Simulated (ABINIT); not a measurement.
ZrSe2 (P-3m1), treated twice.

```xyz
3
Lattice="3.7660 0.0000 0.0000 -1.8830 3.2615 0.0000 0.0000 0.0000 6.1500" Properties=species:S:1:pos:R:3 pbc="T T T"
Zr    0.0000    0.0000    0.0000
Se    1.8830    1.0872    4.5630
Se    0.0000    2.1743    1.5870
```

 The runs that relaxed it are not among those shown.

The first (ABINIT, G0W0 on PBE, norm-conserving files, 3×3×2 mesh, 227 bands, screening to 163.3 eV, Godby-Needs plasmon pole) moved the gap on the mesh from 0.47 eV to 1.04 eV.

Question: What gap does the second give (ABINIT, evGW on PBE, norm-conserving files, 3×3×2 mesh, 227 bands, screening to 163.3 eV, Godby-Needs plasmon pole, carried to self-consistency)?

1.30 eV, that is +0.26 eV from the first. Updating W too weakens the screening and widens the gap further.

A denser mesh or path gives a starting gap of 0.19 eV: the GW mesh misses a band edge, so its gaps are not the fundamental one.

The 3×3×2 mesh is coarse for this cell, which bears on the long-range parts of exchange and screening.

Wall times in the study that this comes from, which may hold more runs than are used here (ABINIT, PBE, ZrSe2, 3 atoms, cutoff 48 Ha), all on 8 MPI ranks of Arm Neoverse N1, shared host:

| run | k-mesh | bands | screening cutoff | frequencies | runs | wall time |
| --- | --- | --- | --- | --- | --- | --- |
| SCF | 6×6×4 | – | – | – | 1 | 91 s |
| states at fixed density | 3×3×2 | 249 | – | – | 1 | 3.8 min |
| screening | 3×3×2 | 227 | 6 Ha | plasmon pole | 1 | 2.9 min |
| G0W0 self-energy | 3×3×2 | 227 | 6 Ha | plasmon pole | 1 | 38 s |
| screening, one cycle | 3×3×2 | 227 | 6 Ha | plasmon pole | 6 | 43 s to 1.9 min each |
| evGW self-energy, one cycle | 3×3×2 | 227 | 6 Ha | plasmon pole | 3 | 3.6 min each |

Each time is that of one step. Some steps read the files of earlier runs, which need not all be listed here.

[Paths, hosts, dates, memory and timing lines, banners, echoed tables and standing remarks are left out of the program output.]

[Logs are printed without paths, hosts, clocks, repeated set-up lines and the standing remarks that a program may print on its own settings, such as how far it seeks lower states.]

[Runs of the session that timed out or met a known fault of the program may be left out.]

[Hosts, paths, dates, database ids (printed as entryN), source tags and the programs' standing remarks are cut or masked in the printed files.]

[G0W0 gaps are taken among the corrected bands and points alone; a level outside them can change the order at an edge.]

[Where the unnamed code stands beside ABINIT at settings called matched, ABINIT's density can come from a denser mesh and the files from another edition; pairs whose starting gaps differed by over 0.03 eV were left out, so agreement reads better than it is.]
